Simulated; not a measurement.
# Charge state −1 of H_i (antibonding, by P) in BP (F-43m), part 2 of 2

Wanted: the geometry of H_i (antibonding, by P) at charge −1 in BP (F-43m), and the states that it brings. We take a cell of 54 host atoms with 1 H put in.

Plane-wave PAW DFT, r2SCAN and PBEsol; relaxation and single points of a defect supercell at fixed charge in a uniform background.

So far: Set-up; Relaxing the atoms, r2SCAN.

### Step 3. Levels and charges at this geometry

Level of this step: plane-wave PAW DFT, r2SCAN; single point of a charged defect supercell on the structure relaxed with r2SCAN.

This run also reports how far each state near the gap is spread.

qm1.point/input.yaml reads:

```yaml
crystal:
  checkpoint: "../qm1.relax.run"
  host: checkpoint
total_charge: -1
basis:
  ecutwfc: 500
  xc_grid: 2
hamiltonian:
  xc: r2scan
kpoints:
  mp_grid: { grid: [2, 2, 2], shift: [0.5, 0.5, 0.5] }
scf:
  occupations: { method: fixed }
  max_iter: 60
output:
  forces: true
  eigenvalues: true
  charged_corrections:
    epsilon: 9.31
    static_epsilon: 9.42
    defect_position: [0.189277, 0.522611, 0.522611]
  eigenstates: { localisation: true }
  populations: true
  band_densities: [{ bands: [v1, v1] }, { bands: [c1, c1] }]
  write_density: true
  write_potential: true
  volumetric_format: npy
checkpoint:
  read: "../qm1.relax.run"
  write: "../qm1.point.run"
  compress: false
  write_wavefunctions: false
  write_every: 100000
```

The run is started by

```sh
> dft run input.yaml --threads 4 --pin off --max-ram 7536MiB --backend cpu --events-out ev --progress --plain --runs-dir out
```

Numbers of over 12 decimals in the logs are rounded to 6 here.

The program printed:

```text
[...]
crystal.checkpoint: the structure is that of <dir>, a `relax` run, at its step 6: its result, under r2scan at a charge of -1 e; 55 atoms read, 0 with a starting moment; crystal.structure_sha256 for this input is
[...]
Crystal: 55 atoms, lattice volume = 630.197 Å³
Basis set: ecut = 500 eV, 16049 PW (Γ), exchange–correlation on 144×144×144 points (8 copies of the dense FFT grid, shifted against one another)
Bands: 164, of which v1, the nominal top of the filled ones, is band 109 counted from 1 (108 counted from 0)
Symmetry: 1 space group operations
[...]
k-points: 4 of 8 (time reversal used)
[...]
SCF iter   1: F=—  HF=-24753.804525 eV  |F-HF|=—  |Δ(HF+E_count)|=         —  Δρ=6.45e-7  dr2=1.81e-9  dr2_τ=4.81e-11  ethr=2.64e-12  ⟨swp⟩=3.0  Hψ=1541  notcnv=0
[...]
SCF iter   2: F=-24753.804525 eV  HF=-24753.804525 eV  |F-HF|=7.42e-10  |Δ(HF+E_count)|=   1.19e-9  Δρ=4.03e-7  dr2=6.78e-10  dr2_τ=1.66e-11  ethr=1.00e-12  ⟨swp⟩=7.2  Hψ=2740  notcnv=0
SCF 1 converged in 2 iterations: F = -24753.804525 eV  dr2 = 6.78e-10
[...]
SCF converged after 2 iterations
Free energy (F): -24753.804525 eV
[...]
Internal energy: -24753.804525 eV  (E = F + TS)
E sigma→0 (E₀):  -24753.804525 eV
Fermi energy:    9.712415 eV
[...]
--- Forces (eV/Å), atoms counted from 1 ---
  atom   1  B      0.00402223     0.00364082     0.00523841
  atom   2  P     -0.00447576    -0.00408703    -0.00655105
  [... 1 atom left out ...]
  atom   4  P     -0.00042364     0.00189029    -0.00041936
  [... 3 atoms left out ...]
  atom   8  P      0.00088190     0.00060559     0.00114942
  [... 1 atom left out ...]
  atom  10  P     -0.00205153    -0.00262964    -0.00213099
  atom  11  B      0.01004691     0.00920633     0.00541247
  [... 5 atoms left out ...]
  atom  17  B      0.00698652    -0.00034396     0.00563106
  [... 9 atoms left out ...]
  atom  27  B      0.00511401     0.00958408     0.01078013
  [... 1 atom left out ...]
  atom  29  B      0.00240135     0.00517945     0.00372982
  [... 3 atoms left out ...]
  atom  33  B      0.00474543     0.00006840     0.00732642
  [... 12 atoms left out ...]
  atom  46  P      0.00095771     0.00054159     0.00082721
  [... 8 atoms left out ...]
  atom  55  H     -0.01063210    -0.00742339    -0.01115019
  max |Σ_I F_I| component: 3.56e-3 eV/Å
--- Charged-cell corrections in eV (Makov–Payne, q = -1.000 e, ε = 9.310 of the electrons, 9.420 with the ions) ---
[...]
E_corr1          = +0.260527  (monopole, q²α_M/2εL)
  F Makov-Payne    = n/a  (the rows are of the electrons' constant alone; dft place-levels tells what screens the charge)
[...]
--- Band table (eV) ---
[...]
[... further k-points left out ...]
--- Löwdin populations: 55 sites ---
  site symbol       q [e]
     0      B      3.7004
     1      P      4.2516
  [... 1 atom left out ...]
     3      P      4.2300
  [... 3 atoms left out ...]
     7      P      4.2300
  [... 1 atom left out ...]
     9      P      4.2272
    10      B      3.7034
  [... 5 atoms left out ...]
    16      B      3.7051
  [... 9 atoms left out ...]
    26      B      3.7034
  [... 1 atom left out ...]
    28      B      3.7051
  [... 3 atoms left out ...]
    32      B      3.7050
  [... 12 atoms left out ...]
    45      P      4.2300
  [... 8 atoms left out ...]
    54      H      1.2212
  spilling = 0.008896 (of n_electrons = 218.000000)
--- Band densities, each state counted as filled ---
  window                                       electrons  max residual (eV)  cut levels
  bands: [v1, v1]                               2.000000             3.3e-9           0
  bands: [c1, c1]                               2.000000             8.5e-6           1
```

The job ended after 28 s (4 threads of Arm Neoverse V1, shared host; peak memory 2.6 GiB; 1.9 min of CPU time).

From eigenstates.tsv, first k-point; energies on the run's zero. The participation number counts the atoms that a state is spread over, of 55; bands count from 0.

```
spin  band  energy (eV)  occupation  participation  largest share on  share
both   103        8.073        2.00           52.9               B31   0.03
both   104        8.074        2.00           53.0               B23   0.03
both   105        8.255        2.00           52.2               B35   0.04
both   106        9.036        2.00           52.9               B31   0.03
both   107        9.037        2.00           52.9               B23   0.03
both   108        9.239        2.00            9.6               H55   0.29
both   109       11.059        0.00           53.7               P38   0.02
both   110       11.059        0.00           53.7               P38   0.02
both   111       11.188        0.00           51.0               P38   0.03
both   112       11.406        0.00           50.8               P24   0.03
both   113       11.406        0.00           50.8               P32   0.03
```

Under r2SCAN at the first k-point of a 2×2×2 shifted mesh, the highest filled state is spread over 10 of 55 atoms, and the lowest empty one, 1.82 eV above it, is spread over 54 of 55 atoms.

Valence electrons by atom (Löwdin), nearest atoms first, with the excess over far atoms of the same element, which can also hold differences between inequivalent host sites (the log counts sites from 0):

```
atom  distance from the centre (Å)  electrons  excess
 H55                          0.52      1.221       -
 P10                          1.40      4.227  -0.033
 B29                          2.04      3.705   0.006
 B17                          2.04      3.705   0.005
 B33                          2.04      3.705   0.005
  P4                          2.15      4.230  -0.030
 P46                          2.15      4.230  -0.030
  P8                          2.15      4.230  -0.030
```

Smooth density of the highest filled band in the ac plane at fractional y = 0.523, through the centre, with atoms of H within 0.45 Å of it.

Ten steps, logarithmic in the rise over the least value, from '0' (0.00 Å⁻³) to '9' (0.59 Å⁻³), each cell a mean:
```
000000000000000000000000000
000000000000000000000000000
000000000000000000000000000
000000000000000000000000000
000000000000000000000000000
001100000000000000001000000
111111001110000000011100111
100012210110000000001100222
001111221010000000000100221
134542112100000000000000221
146776312210000000000000121
036898621210000000000000121
014799741111000000000000011
101467641011000000000000001
000134430011000000000000000
000001210011000000000000000
000111111211000000000000000
000012222211000000000000000
000001111110000000000000000
000000000000000000000000000
000000000110000000000000000
000000000111000000000000000
000000000011000000000000000
000000000000000000000000000
```
Columns run along a (9.6 Å), rows up along c (9.6 Å). Atoms in or near the plane, at fractional coordinates: H at (0.17, 0.50).

Smooth density of the lowest empty band in the ac plane at fractional y = 0.523, through the centre, with atoms of H within 0.45 Å of it.

Values in units of 1e-2 Å⁻³, 13 rows by 16 columns, each cell a mean:
```
0.3 0.2 0.4 0.7 0.3 0.3 0.2 0.3 0.5 0.3 0.2 0.2 0.2 0.4 0.6 0.2
0.6 0.4 0.4 0.7 0.6 0.6 0.6 0.5 0.5 0.6 0.5 0.4 0.3 0.4 0.7 0.6
0.3 0.4 0.4 0.4 0.3 0.4 0.6 0.6 0.5 0.4 0.3 0.3 0.4 0.4 0.3 0.3
0.2 0.3 0.5 0.5 0.2 0.2 0.4 0.5 0.7 0.4 0.1 0.2 0.3 0.3 0.3 0.1
0.1 0.2 0.3 0.8 0.4 0.1 0.2 0.3 0.5 0.4 0.1 0.1 0.2 0.2 0.2 0.1
0.3 0.6 0.9 0.5 0.6 0.7 0.4 0.4 0.6 0.7 0.5 0.4 0.3 0.3 0.5 0.4
0.3 0.5 2.8 1.6 0.3 0.5 0.5 0.4 0.5 0.5 0.5 0.5 0.5 0.4 0.4 0.5
0.3 0.2 0.4 0.8 0.3 0.2 0.3 0.4 0.5 0.3 0.2 0.3 0.4 0.5 0.4 0.3
0.2 0.3 0.3 0.4 0.2 0.1 0.1 0.3 0.6 0.5 0.2 0.1 0.2 0.4 0.5 0.2
0.4 0.3 0.4 0.6 0.2 0.2 0.2 0.3 0.7 0.6 0.3 0.3 0.3 0.5 0.8 0.3
0.5 0.5 0.4 0.4 0.3 0.2 0.3 0.4 0.5 0.6 0.5 0.5 0.5 0.6 0.7 0.5
0.2 0.4 0.5 0.4 0.2 0.2 0.3 0.4 0.4 0.2 0.1 0.2 0.4 0.5 0.4 0.2
0.1 0.3 0.4 0.5 0.2 0.1 0.2 0.3 0.5 0.3 0.1 0.1 0.2 0.4 0.5 0.2
```
Columns run along a (9.6 Å), rows up along c (9.6 Å). Atoms in or near the plane, at fractional coordinates: H at (0.17, 0.50).

Valence density in the ac plane at fractional y = 0.523, through the centre, with atoms of H within 0.45 Å of it. It is the smooth field of the valence electrons, not physical close to the nuclei.

Values in units of 1e-1 e/Å³, 13 rows by 16 columns, each cell a mean:
```
4.1 1.7 2.6 5.8 6.8 5.4 2.1 1.9 4.8 6.7 6.3 2.9 1.6 3.6 6.4 6.8
4.6 1.5 0.9 2.5 5.3 5.5 2.4 0.9 1.8 4.5 6.0 3.4 1.1 1.2 3.5 5.9
2.7 1.5 0.8 0.9 1.9 2.8 1.9 0.9 0.8 1.5 2.7 2.4 1.1 0.7 1.1 2.3
1.8 1.7 2.3 2.8 2.5 2.0 1.7 2.0 2.7 2.8 2.2 1.8 1.8 2.4 2.9 2.5
3.5 1.9 3.3 6.0 6.4 4.4 1.9 2.4 5.2 6.5 5.5 2.5 1.8 4.0 6.4 6.1
5.3 3.6 4.3 4.9 6.1 5.8 2.3 1.1 2.7 5.6 6.4 3.5 1.2 1.8 4.8 6.3
3.6 3.6 9.1 6.0 3.5 3.8 2.1 0.8 0.8 2.1 3.7 2.7 1.1 0.6 1.5 3.4
1.8 1.8 3.3 4.4 2.6 1.9 1.7 1.6 1.7 1.8 1.8 1.8 1.6 1.6 1.8 1.8
2.6 1.8 3.3 5.6 5.6 3.5 1.9 2.5 4.8 5.7 4.3 2.1 2.1 4.1 5.7 5.0
4.6 1.6 1.9 4.9 6.5 5.8 2.3 1.5 3.8 6.3 6.6 3.3 1.4 2.7 5.8 6.8
4.1 1.5 0.7 1.6 3.9 4.6 2.2 0.8 1.1 3.2 5.0 3.2 1.1 0.8 2.3 4.8
2.2 1.5 1.1 1.1 1.5 2.1 1.8 1.2 1.1 1.4 2.0 2.0 1.3 1.1 1.2 1.8
2.1 1.8 2.9 4.2 4.0 2.5 1.8 2.4 3.9 4.2 3.0 1.9 2.1 3.4 4.3 3.6
```
Columns run along a (9.6 Å), rows up along c (9.6 Å). Atoms in or near the plane, at fractional coordinates: H at (0.17, 0.50).

### Step 4. Single point, PBEsol

PBEsol on the same structure is run to see how far the result rests on the functional, though not on the errors that semilocal functionals share.

qm1.pbesol/input.yaml reads:

```yaml
crystal:
  checkpoint: "../qm1.relax.run"
  host: checkpoint
total_charge: -1
basis:
  ecutwfc: 420
  xc_grid: 2
hamiltonian:
  xc: pbesol
kpoints:
  mp_grid: { grid: [2, 2, 2], shift: [0.5, 0.5, 0.5] }
scf:
  occupations: { method: fermi_dirac, width: 0.01 }
  max_iter: 60
output:
  forces: true
  eigenvalues: true
  charged_corrections:
    epsilon: 9.31
    static_epsilon: 9.42
    defect_position: [0.189277, 0.522611, 0.522611]
checkpoint:
  write: "../qm1.pbesol.run"
  compress: false
  write_wavefunctions: false
  write_every: 100000
```

The program printed:

```text
[...]
Crystal: 55 atoms, lattice volume = 630.197 Å³
Basis set: ecut = 420 eV, 12339 PW (Γ), exchange–correlation on 144×144×144 points (8 copies of the dense FFT grid, shifted against one another)
Bands: 164, of which v1, the nominal top of the filled ones, is band 109 counted from 1 (108 counted from 0)
Symmetry: 1 space group operations
[...]
k-points: 4 of 8 (time reversal used)
[...]
SCF iter   1: F=—  HF=-24130.713188 eV  |F-HF|=—  |Δ(HF+E_count)|=         —  Δρ=9.43e-3  dr2=1.30e0  ethr=1.77e-3  ⟨swp⟩=7.0  Hψ=3319  notcnv=0  defer=62
[...]
SCF iter   3: F=—  HF=-24130.365739 eV  |F-HF|=—  |Δ(HF+E_count)|=   4.89e-2  Δρ=1.14e-3  dr2=8.81e-3  ethr=7.77e-5  ⟨swp⟩=3.0  Hψ=810  notcnv=0  defer=35
[...]
atom   1  B     -0.00091504     0.00667398     0.00823031
  atom   2  P     -0.00144854    -0.01804966    -0.02036458
  [... 1 atom left out ...]
  atom   4  P     -0.03904545     0.04308881    -0.03905392
  [... 3 atoms left out ...]
  atom   8  P     -0.03814584    -0.03835635     0.04265996
  [... 1 atom left out ...]
  atom  10  P      0.03172489     0.03123598     0.03163263
  atom  11  B      0.01780159     0.01701463     0.03299564
  [... 5 atoms left out ...]
  atom  17  B     -0.01338633     0.00006930     0.00578876
  [... 9 atoms left out ...]
  atom  27  B      0.03272275     0.01737422     0.01849676
  [... 1 atom left out ...]
  atom  29  B      0.00269086    -0.01500675     0.00395331
  [... 3 atoms left out ...]
  atom  33  B      0.00494635     0.00045628    -0.01308263
  [... 12 atoms left out ...]
  atom  46  P      0.04242370    -0.03834055    -0.03813578
  [... 8 atoms left out ...]
  atom  55  H     -0.01470681    -0.01155289    -0.01527788
  max |Σ_I F_I| component: 7.99e-6 eV/Å
[...]
E_corr1          = +0.260527  (monopole, q²α_M/2εL)
[...]
--- Band table (eV) ---
[...]
[... further k-points left out ...]
[key lines of the parts left out:]
SCF converged after 7 iterations
Free energy (F): -24130.364544 eV
Fermi energy:    10.214304 eV
```

Wall time 20 s (4 threads); peak memory 2.1 GiB; 77 s of CPU time.

Under PBEsol at a 2×2×2 shifted mesh the largest force component on this structure is 0.04 eV/Å. Filled and empty levels lie 1.09 eV apart, against 1.35 eV under r2SCAN at the same k-points.

From the caveats of place-levels on the r2SCAN run of this state at a 2×2×2 shifted mesh, each cut to its opening words:

- charge −1: its alignment with the host at atomic sites is doubtful: the mean over the far sites moves by +0.0536 eV from their farther parts to their nearer, more than [...]

### Step 5. What came out

| Property | Result |
| --- | --- |
| charge | −1 |
| total moment | none, the run has no spin polarisation |
| energy gained in the first finished relaxation of this state as set up | 2.24 eV, from the start as set up |
| largest displacement from the places given at the start (r2SCAN) | 0.53 Å |
| neighbours of H55 (r2SCAN) | P 1.92, P 1.92, P 1.92, P 1.92, B 2.29, B 2.29, B 2.29, B 2.29, B 2.29, B 2.30 Å |
| correction by place-levels, image charge and alignment (r2SCAN) | 0.21 eV |
| highest filled state at the first k-point | spread over 10 of 55 atoms |
| lowest empty state at the first k-point | 1.82 eV above it, spread over 54 of 55 atoms |

What this shows: At charge −1 the cell relaxes by 2.24 eV from its start (a figure that depends in part on that start) in its first finished relaxation; after the last one (r2SCAN) atoms stand up to 0.53 Å from the places given at the start; at the first k-point the highest filled state is spread over 10 of 55 atoms and the lowest empty one lies 1.82 eV above it. place-levels (r2SCAN) holds charge −1 at 0 μB, and puts (0/−1) at 0.69 eV (no change of the lowest state) above the valence top, with a gap of 1.41 eV. The energy fell by 2.244 eV from the randomly displaced start; against the sites as typed, H55 ends farthest off, by 0.53 Å, once the mean shift is taken out. Against a neutral run at the same places, place-levels reads the difference in charge as narrow (1.24 Å where it is widest against the cell, wide from 1.36 Å); the carrier so read can be that of either run. Limits: r2SCAN makes the gap too small and tends to spread out bound carriers.

[Logs are printed without paths, hosts, clocks, repeated set-up lines and the standing remarks that a program may print on its own settings, such as how far it seeks lower states.]

[Hosts, paths, dates, database ids (printed as entryN), source tags and the programs' standing remarks are cut or masked in the printed files.]

[A defect's name tells the site on which it was built; relaxed atoms can leave that site.]

[For some hosts the program warned that the k-mesh of the response run may be too coarse for force constants and the static dielectric constant; such warnings are not shown here.]
